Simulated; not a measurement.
## Re_W in Na2WO4 (Fd-3m), charge −2

Aim: the structure, spin and electronic states of Re_W in Na2WO4 (Fd-3m) with charge −2. The model is a cell of 56 host atoms with 1 W taken out and 1 Re put in.

Main program and level: unnamed code; plane-wave PAW DFT, PBEsol; relaxation and single points of a defect supercell at fixed charge in a uniform background.

### 1. Set-up

The cell holds 56 atoms: 16 Na, 7 W, 1 Re and 32 O. Cell: a = 9.109 Å, b = 9.109 Å, c = 9.109 Å, α = 90.0°, β = 90.0°, γ = 90.0°. It derives from Na2WO4 (space group Fd-3m). Nearest the centre at fractional (0.500, 0.500, 0.500): Re24 at 0.00 Å, O53 at 1.79 Å, O42 at 1.79 Å, O47 at 1.79 Å, O52 at 1.79 Å, O25 at 3.75 Å, O31 at 3.75 Å, O26 at 3.75 Å. The cell carries charge −2.

Known beforehand: the electronic dielectric constant, 2.87, and the static one, 6.09, computed on the host (DFPT, PBEsol).

The cell's shortest repeat is 9.1 Å.

The total moment is held at 1 μB.

### 2. Geometry, PBEsol

Each atom starts 0.05 Å or so off its site in a random direction: a symmetric start keeps its symmetry, and would miss off-centre moves and Jahn–Teller distortions. Forces are taken at the zone centre alone. The cell holds 2 electrons more than the neutral one, with a uniform background that keeps it neutral on the whole. The electron count is odd, so at least one spin is unpaired; this run locks the moment at 1 μB.

Input file qm2_M1.relax/input.yaml:

```yaml
crystal:
  lattice:
    - [9.10910608, 0.0, 0.0]
    - [0.0, 9.10910608, 0.0]
    - [0.0, 0.0, 9.10910608]
  atoms:
    - { symbol: Na, position: [0.125, 0.375, 0.375] }
    - { symbol: Na, position: [0.125, 0.875, 0.875] }
    - { symbol: Na, position: [0.625, 0.375, 0.875] }
    - { symbol: Na, position: [0.625, 0.875, 0.375] }
    - { symbol: Na, position: [0.375, 0.125, 0.375] }
    - { symbol: Na, position: [0.375, 0.625, 0.875] }
    - { symbol: Na, position: [0.875, 0.125, 0.875] }
    - { symbol: Na, position: [0.875, 0.625, 0.375] }
    - { symbol: Na, position: [0.375, 0.375, 0.125] }
    - { symbol: Na, position: [0.375, 0.875, 0.625] }
    - { symbol: Na, position: [0.875, 0.375, 0.625] }
    - { symbol: Na, position: [0.875, 0.875, 0.125] }
    - { symbol: Na, position: [0.125, 0.125, 0.125] }
    - { symbol: Na, position: [0.125, 0.625, 0.625] }
    - { symbol: Na, position: [0.625, 0.125, 0.625] }
    - { symbol: Na, position: [0.625, 0.625, 0.125] }
    - { symbol: W, position: [0.25, 0.25, 0.75] }
    - { symbol: W, position: [0.25, 0.75, 0.25] }
    - { symbol: W, position: [0.75, 0.25, 0.25] }
    - { symbol: W, position: [0.75, 0.75, 0.75] }
    - { symbol: W, position: [0.0, 0.0, 0.5] }
    - { symbol: W, position: [0.0, 0.5, 0.0] }
    - { symbol: W, position: [0.5, 0.0, 0.0] }
    - { symbol: Re, position: [0.5, 0.5, 0.5], spin: 1.0 }
    - { symbol: O, position: [0.36328797, 0.13671203, 0.63671203] }
    - { symbol: O, position: [0.36328797, 0.63671203, 0.13671203] }
    - { symbol: O, position: [0.86328797, 0.13671203, 0.13671203] }
    - { symbol: O, position: [0.86328797, 0.63671203, 0.63671203] }
    - { symbol: O, position: [0.13671203, 0.36328797, 0.63671203] }
    - { symbol: O, position: [0.13671203, 0.86328797, 0.13671203] }
    - { symbol: O, position: [0.63671203, 0.36328797, 0.13671203] }
    - { symbol: O, position: [0.63671203, 0.86328797, 0.63671203] }
    - { symbol: O, position: [0.13671203, 0.13671203, 0.86328797] }
    - { symbol: O, position: [0.13671203, 0.63671203, 0.36328797] }
    - { symbol: O, position: [0.63671203, 0.13671203, 0.36328797] }
    - { symbol: O, position: [0.63671203, 0.63671203, 0.86328797] }
    - { symbol: O, position: [0.36328797, 0.36328797, 0.86328797] }
    - { symbol: O, position: [0.36328797, 0.86328797, 0.36328797] }
    - { symbol: O, position: [0.86328797, 0.36328797, 0.36328797] }
    - { symbol: O, position: [0.86328797, 0.86328797, 0.86328797] }
    - { symbol: O, position: [0.38671203, 0.11328797, 0.11328797] }
    - { symbol: O, position: [0.38671203, 0.61328797, 0.61328797] }
    - { symbol: O, position: [0.88671203, 0.11328797, 0.61328797] }
    - { symbol: O, position: [0.88671203, 0.61328797, 0.11328797] }
    - { symbol: O, position: [0.11328797, 0.38671203, 0.11328797] }
    - { symbol: O, position: [0.11328797, 0.88671203, 0.61328797] }
    - { symbol: O, position: [0.61328797, 0.38671203, 0.61328797] }
    - { symbol: O, position: [0.61328797, 0.88671203, 0.11328797] }
    - { symbol: O, position: [0.11328797, 0.11328797, 0.38671203] }
    - { symbol: O, position: [0.11328797, 0.61328797, 0.88671203] }
    - { symbol: O, position: [0.61328797, 0.11328797, 0.88671203] }
    - { symbol: O, position: [0.61328797, 0.61328797, 0.38671203] }
    - { symbol: O, position: [0.38671203, 0.38671203, 0.38671203] }
    - { symbol: O, position: [0.38671203, 0.88671203, 0.88671203] }
    - { symbol: O, position: [0.88671203, 0.38671203, 0.88671203] }
    - { symbol: O, position: [0.88671203, 0.88671203, 0.38671203] }
  host:
    repeats: [1, 1, 1]
    atoms:
      - { symbol: Na, position: [0.125, 0.375, 0.375] }
      - { symbol: Na, position: [0.125, 0.875, 0.875] }
      # ... 54 more atoms of the perfect host
total_charge: -2
basis:
  ecutwfc: 420
  xc_grid: 2
hamiltonian:
  xc: pbesol
kpoints:
  mp_grid: { grid: [1, 1, 1] }
magnetization:
  spin_polarized: true
  initial_magnetization: 1
  spin_locking: { lock_magnetization: hard }
scf:
  occupations: { method: fixed }
  max_iter: 60
output:
  forces: true
  charged_corrections:
    epsilon: 2.87
    static_epsilon: 6.09
    defect_position: [0.5, 0.5, 0.5]
relax:
  f_tol: 0.02
  max_steps: 80
  random_displacement: { amplitude: 0.05, seed: 3845 }
checkpoint:
  write: "../qm2_M1.relax.run"
  compress: false
  write_wavefunctions: true
  write_every: 100000
```

Command:

```sh
dft run input.yaml --threads 4 --pin off --max-ram 6594MiB --backend cpu --events-out ev --progress --plain --runs-dir out
```

Numbers of over 12 decimals in the logs are rounded to 6 here.

Log:

```text
[... repeated set-up lines and file paths are left out, and long positions are rounded to six places ...]
Engine: dft, aarch64-unknown-linux-gnu
Pseudopotentials: kind: paw
Pseudopotential: Na, paw, valence charge 9, recommended cutoff 420 eV (normal), Na.paw
Pseudopotential: W, paw, valence charge 14, recommended cutoff 420 eV (normal), W.paw
Pseudopotential: Re, paw, valence charge 15, recommended cutoff 420 eV (normal), Re.paw
Pseudopotential: O, paw, valence charge 6, recommended cutoff 420 eV (normal), O.paw
Functional definition: PBEsol
  exchange = pbesol_x
  correlation = pbesol_c
Crystal: 56 atoms, lattice volume = 755.835 Å³
Basis set: ecut = 420 eV, 14771 PW (Γ), exchange–correlation on 128×128×128 points (8 copies of the dense FFT grid, shifted against one another)
Bands: 282, of which v1, the nominal top of the filled ones, is band 226 counted from 1 (225 counted from 0)
Symmetry: 1 space group operations
k-points: 1
Non-local potential: Na, projectors of the file, l = 0: 3, l = 1: 2, l = 2: 1
Non-local potential: W, projectors of the file, l = 0: 3, l = 1: 2, l = 2: 2, l = 3: 1
Non-local potential: Re, projectors of the file, l = 0: 3, l = 1: 2, l = 2: 2, l = 3: 1
Non-local potential: O, projectors of the file, l = 0: 2, l = 1: 2, l = 2: 1
PAW form: soft (Blöchl's): semilocal exchange-correlation on the pseudo side does not see the compensation charge
PAW frozen core: Na, regenerated for the run's functional, and the local potential with it (the file was generated under x = pbe(κ = 0.804, μ = 0.219515), c = pbe(β = 0.066725))
PAW frozen core: W, regenerated for the run's functional, and the local potential with it (the file was generated under x = pbe(κ = 0.804, μ = 0.219515), c = pbe(β = 0.066725))
PAW frozen core: Re, regenerated for the run's functional, and the local potential with it (the file was generated under x = pbe(κ = 0.804, μ = 0.219515), c = pbe(β = 0.066725))
PAW frozen core: O, regenerated for the run's functional, and the local potential with it (the file was generated under x = pbe(κ = 0.804, μ = 0.219515), c = pbe(β = 0.066725))
PAW one-centre angular grid: Na, 110 points (default); XC on 64 Gauss nodes
PAW one-centre angular grid: W, 590 points (default); XC on 64 Gauss nodes
PAW one-centre angular grid: Re, 590 points (default); XC on 64 Gauss nodes
PAW one-centre angular grid: O, 110 points (default); XC on 64 Gauss nodes
Initial density: superposition of atomic densities (chi_scale 0.1, normalization cell, long waves kept (reshape's long-wave potential 0.41 eV rms))
Starting moments: Σ|m| = 1 μB on 1 of 56 sites
Initial wavefunctions: pseudopotential atomic-orbital guess
Functional: x = pbesol(κ = 0.804, μ = 0.123457), c = pbesol(β = 0.046)
SCF iter   1: F=—  HF=-124161.565587 eV  |F-HF|=—  |Δ(HF+E_count)|=         —  Δρ=5.29e-2 (↑5.27e-2 ↓5.29e-2)  dr2=1.75e2  dr2_m=2.76e-1  M=1.000 μB ∫|m|=1.045 μB  β_m=0.30  ethr=3.10e-3  ⟨swp⟩=5.0  Hψ=1558  notcnv=0  defer=104
preconditioner: auto → Resta (q_TF=auto, 2.503 Å⁻¹)  ε∞=3.8  [insulator: Δε(μ)=0.027 eV  Ē_g=13.033 eV  n_scr=202 (ndim 8)  ℏωp=21.7 eV  f_vac=0.000  ε∞_Penn≈3.8]
spin=Collinear: Resta preconditioning applied to the charge; magnetization (m = ρ↑ − ρ↓) channel mixes plain (no charge-response kernel on spin).
SCF iter   2: F=—  HF=-124127.112089 eV  |F-HF|=—  |Δ(HF+E_count)|=    3.45e1  Δρ=3.05e-2 (↑3.05e-2 ↓2.98e-2)  dr2=5.12e1  dr2_m=3.02e-1  M=1.000 μB ∫|m|=2.599 μB  β_m=0.44  ethr=3.10e-3  ⟨swp⟩=2.5  Hψ=972  notcnv=0  defer=107
SCF iter   3: F=—  HF=-124113.006244 eV  |F-HF|=—  |Δ(HF+E_count)|=    1.41e1  Δρ=1.15e-2 (↑1.15e-2 ↓1.13e-2)  dr2=5.50e0  dr2_m=2.95e-2  M=1.000 μB ∫|m|=2.729 μB  β_m=0.54  ethr=3.10e-3  ⟨swp⟩=3.0  Hψ=993  notcnv=0  defer=102
SCF iter   4: F=—  HF=-124111.784522 eV  |F-HF|=—  |Δ(HF+E_count)|=    1.22e0  Δρ=2.33e-2 (↑2.33e-2 ↓5.26e-3)  dr2=1.34e1  dr2_m=8.64e-1  M=1.000 μB ∫|m|=1.369 μB  β_m=0.49  ethr=1.22e-3  ⟨swp⟩=2.5  Hψ=1093  notcnv=0  defer=104  recentre
SCF iter   5: F=—  HF=-124111.454530 eV  |F-HF|=—  |Δ(HF+E_count)|=   3.30e-1  Δρ=7.85e-3 (↑7.85e-3 ↓3.75e-3)  dr2=2.18e0  dr2_m=6.38e-2  M=1.000 μB ∫|m|=2.798 μB  β_m=0.49  ethr=1.22e-3  ⟨swp⟩=3.5  Hψ=954  notcnv=0  defer=101
SCF iter   6: F=—  HF=-124111.116698 eV  |F-HF|=—  |Δ(HF+E_count)|=   3.38e-1  Δρ=6.10e-3 (↑6.10e-3 ↓1.95e-3)  dr2=9.84e-1  dr2_m=5.10e-2  M=1.000 μB ∫|m|=2.811 μB  β_m=0.57  ethr=4.84e-4  ⟨swp⟩=2.5  Hψ=631  notcnv=0  defer=108
SCF iter   7: F=—  HF=-124111.027675 eV  |F-HF|=—  |Δ(HF+E_count)|=   8.90e-2  Δρ=4.38e-3 (↑4.38e-3 ↓9.48e-4)  dr2=4.89e-1  dr2_m=3.20e-2  M=1.000 μB ∫|m|=2.767 μB  β_m=0.63  ethr=2.18e-4  ⟨swp⟩=2.0  Hψ=611  notcnv=0  defer=105
SCF iter   8: F=—  HF=-124110.990504 eV  |F-HF|=—  |Δ(HF+E_count)|=   3.72e-2  Δρ=6.00e-3 (↑6.00e-3 ↓4.03e-4)  dr2=4.91e-1  dr2_m=6.11e-2  M=1.000 μB ∫|m|=1.852 μB  β_m=0.82  ethr=1.08e-4  ⟨swp⟩=3.5  Hψ=616  notcnv=0  defer=108
SCF iter   9: F=—  HF=-124110.983015 eV  |F-HF|=—  |Δ(HF+E_count)|=   7.49e-3  Δρ=1.51e-3 (↑1.51e-3 ↓6.29e-4)  dr2=3.75e-2  dr2_m=4.58e-3  M=1.000 μB ∫|m|=2.524 μB  β_m=0.82  ethr=1.08e-4  ⟨swp⟩=3.5  Hψ=553  notcnv=0  defer=106
SCF iter  10: F=—  HF=-124110.986700 eV  |F-HF|=—  |Δ(HF+E_count)|=   3.68e-3  Δρ=4.31e-3 (↑4.31e-3 ↓4.16e-4)  dr2=2.80e-1  dr2_m=3.26e-2  M=1.000 μB ∫|m|=1.976 μB  β_m=0.82  ethr=8.31e-6  ⟨swp⟩=3.5  Hψ=692  notcnv=0  defer=109
SCF iter  11: F=—  HF=-124110.985624 eV  |F-HF|=—  |Δ(HF+E_count)|=   1.08e-3  Δρ=3.81e-3 (↑3.81e-3 ↓1.56e-4)  dr2=2.25e-1  dr2_m=2.52e-2  M=1.000 μB ∫|m|=2.025 μB  β_m=0.63  ethr=8.31e-6  ⟨swp⟩=2.0  Hψ=651  notcnv=0  defer=109
SCF iter  12: F=—  HF=-124110.983457 eV  |F-HF|=—  |Δ(HF+E_count)|=   2.17e-3  Δρ=2.48e-3 (↑2.48e-3 ↓1.05e-4)  dr2=1.08e-1  dr2_m=1.06e-2  M=1.000 μB ∫|m|=2.131 μB  β_m=0.62  ethr=8.31e-6  ⟨swp⟩=4.0  Hψ=706  notcnv=0  defer=109
SCF iter  13: F=—  HF=-124110.982200 eV  |F-HF|=—  |Δ(HF+E_count)|=   1.26e-3  Δρ=7.38e-4 (↑7.38e-4 ↓1.03e-4)  dr2=9.83e-3  dr2_m=9.24e-4  M=1.000 μB ∫|m|=2.465 μB  β_m=0.52  ethr=8.31e-6  ⟨swp⟩=1.5  Hψ=598  notcnv=0  defer=109
SCF iter  14: F=—  HF=-124110.983892 eV  |F-HF|=—  |Δ(HF+E_count)|=   1.69e-3  Δρ=3.19e-4 (↑3.19e-4 ↓3.49e-5)  dr2=1.74e-3  dr2_m=1.79e-4  M=1.000 μB ∫|m|=2.421 μB  β_m=0.70  ethr=2.18e-6  ⟨swp⟩=1.0  Hψ=516  notcnv=0  defer=105
SCF iter  15: F=—  HF=-124110.983861 eV  |F-HF|=—  |Δ(HF+E_count)|=   3.07e-5  Δρ=9.52e-5 (↑9.52e-5 ↓2.63e-5)  dr2=1.50e-4  dr2_m=1.49e-5  M=1.000 μB ∫|m|=2.397 μB  β_m=0.65  ethr=3.86e-7  ⟨swp⟩=1.0  Hψ=468  notcnv=0  defer=105
[...]
relax step   5: F+E_penalty+E_count = -124112.24091488 eV  Δ(F+E_penalty+E_count) = -5.672e-3 eV  max|allowed force component| = 1.313e-1 eV/Å  Δτ_max = 0.0327 Å  (8 SCF iters, dr2 threshold 7.29e-7 eV, accepted)
relax step   6: F+E_penalty+E_count = -124112.12075791 eV  Δ(F+E_penalty+E_count) = +1.202e-1 eV  max|allowed force component| = 2.049e0 eV/Å  Δτ_max = 0.1932 Å  (11 SCF iters, dr2 threshold 1.08e-6 eV, rejected (line search))
relax step   7: F+E_penalty+E_count = -124112.24815898 eV  Δ(F+E_penalty+E_count) = -7.244e-3 eV  max|allowed force component| = 2.378e-1 eV/Å  Δτ_max = 0.0191 Å  (12 SCF iters, accepted)
relax step   8: F+E_penalty+E_count = -124112.25486523 eV  Δ(F+E_penalty+E_count) = -6.706e-3 eV  max|allowed force component| = 3.141e-1 eV/Å  Δτ_max = 0.1000 Å  (8 SCF iters, dr2 threshold 5.65e-5 eV, accepted)
relax step   9: F+E_penalty+E_count = -124112.26303030 eV  Δ(F+E_penalty+E_count) = -8.165e-3 eV  max|allowed force component| = 1.939e-1 eV/Å  Δτ_max = 0.0494 Å  (6 SCF iters, dr2 threshold 9.87e-5 eV, accepted)
relax step  10: F+E_penalty+E_count = -124112.26825796 eV  Δ(F+E_penalty+E_count) = -5.228e-3 eV  max|allowed force component| = 7.734e-2 eV/Å  Δτ_max = 0.0190 Å  (6 SCF iters, dr2 threshold 1.43e-5 eV, accepted)
relax step  11: F+E_penalty+E_count = -124112.27192355 eV  Δ(F+E_penalty+E_count) = -3.666e-3 eV  max|allowed force component| = 1.358e-1 eV/Å  Δτ_max = 0.0342 Å  (10 SCF iters, dr2 threshold 9.52e-7 eV, accepted)
relax step  12: F+E_penalty+E_count = -124112.27320738 eV  Δ(F+E_penalty+E_count) = -1.284e-3 eV  max|allowed force component| = 1.892e-2 eV/Å  Δτ_max = 0.0107 Å  (7 SCF iters, dr2 threshold 2.93e-6 eV, accepted)
iter 1 solved again at ethr=1.03e-10 eV; its pass at ethr=3.10e-3 eV (dr2=4.66e-7 eV) is discarded
SCF iter   1: F=—  HF=-124112.273208 eV  |F-HF|=—  |Δ(HF+E_count)|=         —  Δρ=4.57e-6 (↑4.10e-6 ↓4.57e-6)  dr2=4.64e-7  dr2_m=1.86e-8  M=1.000 μB ∫|m|=2.214 μB  β_m=0.30  ethr=1.03e-10  ⟨swp⟩=1.0  Hψ=1366  notcnv=0  defer=87
SCF iter   2: F=—  HF=-124112.273208 eV  |F-HF|=—  |Δ(HF+E_count)|=   1.75e-8  Δρ=2.34e-6 (↑2.34e-6 ↓2.34e-6)  dr2=1.07e-7  dr2_m=1.28e-8  M=1.000 μB ∫|m|=2.215 μB  β_m=0.39  ethr=1.03e-10  ⟨swp⟩=2.0  Hψ=680  notcnv=0  defer=87
iter 3 did not close the SCF: its close was put off for a magnetic moment that had not settled (scf_convergence_deferred on its scf_iter line)
SCF iter   3: F=-124112.273208 eV  HF=-124112.273208 eV  |F-HF|=2.73e-8  |Δ(HF+E_count)|=   4.11e-8  Δρ=1.61e-6 (↑1.61e-6 ↓1.43e-6)  dr2=4.84e-8  dr2_m=6.40e-9  M=1.000 μB ∫|m|=2.215 μB  β_m=0.65  ethr=2.22e-11  ⟨swp⟩=3.0  Hψ=1424  notcnv=0
SCF iter   4: F=-124112.273208 eV  HF=-124112.273208 eV  |F-HF|=4.64e-8  |Δ(HF+E_count)|=   4.19e-8  Δρ=1.08e-6 (↑8.01e-7 ↓1.08e-6)  dr2=5.27e-8  dr2_m=5.22e-10  M=1.000 μB ∫|m|=2.215 μB  ethr=1.07e-11  ⟨swp⟩=1.5  Hψ=1501  notcnv=0
SCF 13 converged in 4 iterations: F = -124112.273208 eV  dr2 = 5.27e-8
relax step  13: F+E_penalty+E_count = -124112.27320759 eV  Δ(F+E_penalty+E_count) = -2.102e-7 eV  max|allowed force component| = 1.892e-2 eV/Å  Δτ_max = 0.0000 Å  (4 SCF iters, accepted)
NSCF: frozen V_eff on 1 k-points
the band table was solved once a step of the walk had ended and its energy, with any forces and stress, was formed, with the checks that follow a solve (2186 applications of the Hamiltonian). They found nothing against the state; [...]
SCF converged after 4 iterations
Magnetization: 1.0000 μB (226.0000 up, 225.0000 down)
Absolute magnetization: 2.2266 μB (∫|ρ↑−ρ↓|, with the PAW one-centre terms)
Spin contamination: 0.4597 ħ² per cell (⟨S²⟩ above its minimum at these occupations)
Per-site moments (μB) at R_I (Å): [(-0.000535374, 0.960591), (-0.00328949, 0.977968), (-0.000569411, 0.960126), [... 53 left out ...]
Free energy (F): -124112.273208 eV
Harris-Foulkes:  -124112.273208 eV  (|F-HF|=4.64e-8)
Internal energy: -124112.273208 eV  (E = F + TS)
E sigma→0 (E₀):  -124112.273208 eV
Fermi energy:    9.130348 (↑ 8.950439, ↓ 9.130348) eV
--- Per-component energies (eV) ---
  E_band       = -5818.996224
  E_kinetic    = 11208.577589
  E_local      = -40425.098163  (includes V_loc(G=0)·N_el)
  E_nonlocal   = 3475.368715
  E_hartree    = 14234.069711
  E_xc         = -5202.629977
  E_vxc        = -5756.713067  (∫ρ·V_xc dr)
  E_paw        = -76507.362268  (= ΣΔE_a)
  E_vpaw       = -2789.355200  (= ΣTr[D̂ρ^β])
  E_aug_tail   = 0.078578  (compensation charges beyond the density's cutoff)
  E_ewald      = -30899.067513
  E_core_change = 3.790120  (= ΣΔE_core)
  E_smearing   = -0.000000  (= −TS)
  E_closure    = -0.000000  (closes the sum)
  E_deformation_potential = -28.447518  (in the stress; not in F)
  Σ components = -124112.273208   (vs F -124112.273208, Δ=0.00e0)
--- Forces (eV/Å), atoms counted from 1 ---
  atom   1  Na    -0.00234896    -0.00176898    -0.00076826
  atom   2  Na     0.00103752    -0.00042383    -0.00155800
  [... 21 atoms left out ...]
  atom  24  Re    -0.00422050     0.01175894    -0.00850122
  [... 1 atom left out ...]
  atom  26  O      0.00006836     0.00021197     0.00098025
  [... 4 atoms left out ...]
  atom  31  O     -0.00232573     0.00029767    -0.00017684
  [... 4 atoms left out ...]
  atom  36  O      0.00013151     0.00160853    -0.00159618
  atom  37  O      0.00221554     0.00037606     0.00425004
  [... 1 atom left out ...]
  atom  39  O      0.01050219     0.00468864     0.00349235
  [... 2 atoms left out ...]
  atom  42  O      0.00027924     0.00857909     0.00324811
  [... 4 atoms left out ...]
  atom  47  O      0.00513268    -0.01892131     0.00908464
  [... 4 atoms left out ...]
  atom  52  O      0.00112531     0.00819454     0.00128181
  atom  53  O     -0.00183543    -0.01443070    -0.00038211
  [... 3 atoms left out ...]
  max |Σ_I F_I| component: 5.73e-5 eV/Å
--- Charged-cell corrections in eV (Makov–Payne, q = -2.000 e, ε = 6.090) ---
  F (periodic)     = -124112.273208  (uncorrected; the corrections below are reported, never added to it)
  E_corr1          = +1.472969  (monopole, q²α_M/2εL)
  F Makov-Payne    = -124110.800239  (F + E_corr1; no measured alignment; for a localised charge, not one spread in a band: unchecked)
  no potential alignment in this run, which stands beside a crystal: run the host's input off dft write-host-input, and read the two finished runs by dft place-levels (neither reads a slab, a wire or a sheet, whose cell leaves a vacuum)
--- Band table (eV) ---
  k-point 0 ↑: bands = ["-73.5017", "-68.6093", "-68.6061", "-68.6054", [... 274 left out ...] "14.3826", "14.3877", "14.3922", "14.4000"]
  k-point 0 ↓: bands = ["-72.9721", "-68.6085", "-68.6024", "-68.6017", [... 274 left out ...] "14.3477", "14.3606", "14.3769", "14.3791"]
--- Relaxed structure (13 steps of the walk, 12 accepted, 0 SCFs on fresh bases) ---
  F+E_penalty+E_count = -124112.27320759 eV   max|allowed force component| = 1.892e-2 eV/Å
  atoms:
    - { symbol: Na, position: [0.127995, 0.376502, 0.376327] }
    - { symbol: Na, position: [0.126254, 0.875114, 0.872890] }
    [... 21 atoms left out ...]
    - { symbol: Re, position: [0.499167, 0.484545, 0.499921] }
    [... 1 atom left out ...]
    - { symbol: O, position: [0.359440, 0.638570, 0.132416] }
    [... 4 atoms left out ...]
    - { symbol: O, position: [0.637286, 0.364765, 0.133172] }
    [... 4 atoms left out ...]
    - { symbol: O, position: [0.639016, 0.638503, 0.867373] }
    - { symbol: O, position: [0.361302, 0.364881, 0.866439] }
    [... 1 atom left out ...]
    - { symbol: O, position: [0.865596, 0.364786, 0.362050] }
    [... 2 atoms left out ...]
    - { symbol: O, position: [0.396218, 0.629262, 0.602963] }
    [... 4 atoms left out ...]
    - { symbol: O, position: [0.615054, 0.370810, 0.615742] }
    [... 4 atoms left out ...]
    - { symbol: O, position: [0.602014, 0.629179, 0.396601] }
    - { symbol: O, position: [0.383466, 0.370784, 0.383859] }
    [... 3 atoms left out ...]
```

Run time: 1.8 min. Hardware: 4 threads of Arm Neoverse V2, shared host; peak memory 1.6 GiB.

Step by step:

| step | energy less that of the first step (eV) | largest force component (eV/Å) |
| --- | --- | --- |
| 1 | 0.0000 | 4.0752 |
| 2 | -1.0932 | 0.7348 |
| 3 | -1.2026 | 0.4343 |
| 4 | -1.2514 | 0.1080 |
| 5 | -1.2571 | 0.1313 |
| 6 | -1.1369 | 2.0492 |
| 7 | -1.2643 | 0.2378 |
| 8 | -1.2710 | 0.3141 |
| 9 | -1.2792 | 0.1939 |
| 10 | -1.2844 | 0.0773 |
| 11 | -1.2881 | 0.1358 |
| 12 | -1.2894 | 0.0189 |
| 13 | -1.2894 | 0.0189 |

Relaxation step 6 was tried and not accepted.

The atoms that moved most (Å, from the sites as typed, ahead of the random displacement, the mean shift of all atoms taken out):

| atom | dx | dy | dz | length |
| --- | --- | --- | --- | --- |
| O42 | 0.094 | 0.143 | -0.093 | 0.194 |
| O52 | -0.096 | 0.142 | 0.091 | 0.194 |
| O53 | -0.022 | -0.148 | -0.025 | 0.152 |
| O47 | 0.023 | -0.148 | 0.023 | 0.151 |
| Re24 | 0.000 | -0.144 | 0.000 | 0.144 |
| Na8 | -0.123 | -0.007 | 0.052 | 0.134 |
| Na6 | 0.053 | -0.007 | -0.121 | 0.133 |
| Na14 | 0.122 | -0.006 | -0.052 | 0.133 |

The largest force component ends at 0.0189 eV/Å, within the tolerance of 0.02 eV/Å. The energy fell by 1.29 eV, counted from the randomly displaced start.

Neighbours of Re24 at the end:

| atom | distance (Å) |
| --- | --- |
| O47 | 1.817 |
| O53 | 1.817 |
| O42 | 1.870 |
| O52 | 1.871 |
| Na5 | 3.655 |
| Na15 | 3.656 |
| O25 | 3.665 |
| O35 | 3.666 |
| Na8 | 3.695 |
| Na6 | 3.695 |
| Na14 | 3.696 |
| Na16 | 3.696 |
| Na1 | 3.697 |
| Na3 | 3.697 |
| Na11 | 3.698 |
| Na9 | 3.698 |

[end of part 1 of 2]

[Logs are printed without paths, hosts, clocks, repeated set-up lines and the standing remarks that a program may print on its own settings, such as how far it seeks lower states.]

[Hosts, paths, dates, database ids (printed as entryN), source tags and the programs' standing remarks are cut or masked in the printed files.]

[A defect's name tells the site on which it was built; relaxed atoms can leave that site.]

[For some hosts the program warned that the k-mesh of the response run may be too coarse for force constants and the static dielectric constant; such warnings are not shown here.]
